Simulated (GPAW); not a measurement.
Two runs for the S K edge of atom 2 in BaS (Fm-3m). Run A: GPAW, PBE, full core hole (charged cell), 8-atom cell with 6.4 Å between holes, 4×4×4 k points, dipole transitions, Gaussian full width 0.9 eV up to 4 eV, rising linearly to 3.5 eV at 25 eV. Run B differs in one choice.

Energy from the lowest empty level; intensity scaled to a mean of 1 over the first 20 eV:

```csv
E (eV),A,B
-2.00,0.00,0.00
-1.25,0.00,0.00
-0.50,0.00,0.00
0.25,0.06,0.04
1.00,0.29,0.24
1.75,0.62,0.34
2.50,1.73,1.10
3.25,2.15,1.68
4.00,1.12,2.26
4.75,1.18,0.81
5.50,1.62,1.14
6.25,1.08,1.67
7.00,0.80,1.20
7.75,0.67,0.81
8.50,0.70,0.67
9.25,0.75,0.68
10.00,0.85,0.78
10.75,1.09,0.91
11.50,1.17,1.09
12.25,0.99,1.19
13.00,0.85,1.08
13.75,0.89,0.88
14.50,1.06,0.82
15.25,1.16,0.94
16.00,1.16,1.10
16.75,1.07,1.18
17.50,0.92,1.18
18.25,0.84,1.11
19.00,0.91,0.97
19.75,1.08,0.87
20.50,1.21,0.92
21.25,1.20,1.06
22.00,1.06,1.18
22.75,0.90,1.19
23.50,0.77,1.08
24.25,0.70,0.93
25.00,0.69,0.81
25.75,0.76,0.72
26.50,0.88,0.68
27.25,0.97,0.70
28.00,1.01,0.81
28.75,0.97,0.94
29.50,0.93,1.03
30.25,0.92,1.03
```

Question: What was changed?
a) the volume of the cell
b) the k mesh of the spectrum
c) the broadening
d) the plane-wave cutoff

(a): run B changes the volume scale from 1 to 0.91. The scaled spectrum changes by 31 % r.m.s. A shift of +0.6 eV leaves 12 %. The highest intensity below 16 eV goes from 3.2 eV (2.16) to 3.8 eV (2.40). Other settings could leave a like mark; this is the one that was changed.

What the underlying runs cost (GPAW, PBE, BaS, cutoff 430 eV), all on 2 MPI ranks of Arm Neoverse V1, shared host:

| run | atoms | k-mesh | spectrum's k-mesh | empty bands | core hole | wall time |
| --- | --- | --- | --- | --- | --- | --- |
| SCF | 2 | 7×7×7 | – | – | – | 7.9 s |
| core-level spectrum | 8 | 3×3×3 | 4×4×4 | 158 | FCH | 2.6 min |
| core-level spectrum | 8 | 3×3×3 | 4×4×4 | 144 | FCH | 2.4 min |

[Banner, clock and machine lines of the logs are left out without a mark of their own.]

[Logs are printed without paths, hosts, clocks, repeated set-up lines and the standing remarks that a program may print on its own settings, such as how far it seeks lower states.]

[Hosts, paths, dates, database ids (printed as entryN), source tags and the programs' standing remarks are cut or masked in the printed files.]

[Lists of maxima count a maximum above −3 eV only where it reaches 4 % of the highest in the window and stands out from its surroundings by 2 % of it (1.5 % where it reaches 55 %); shoulders and weaker maxima are passed over, and of the rest the first, up to two pre-edge ones and the few strongest are named.]
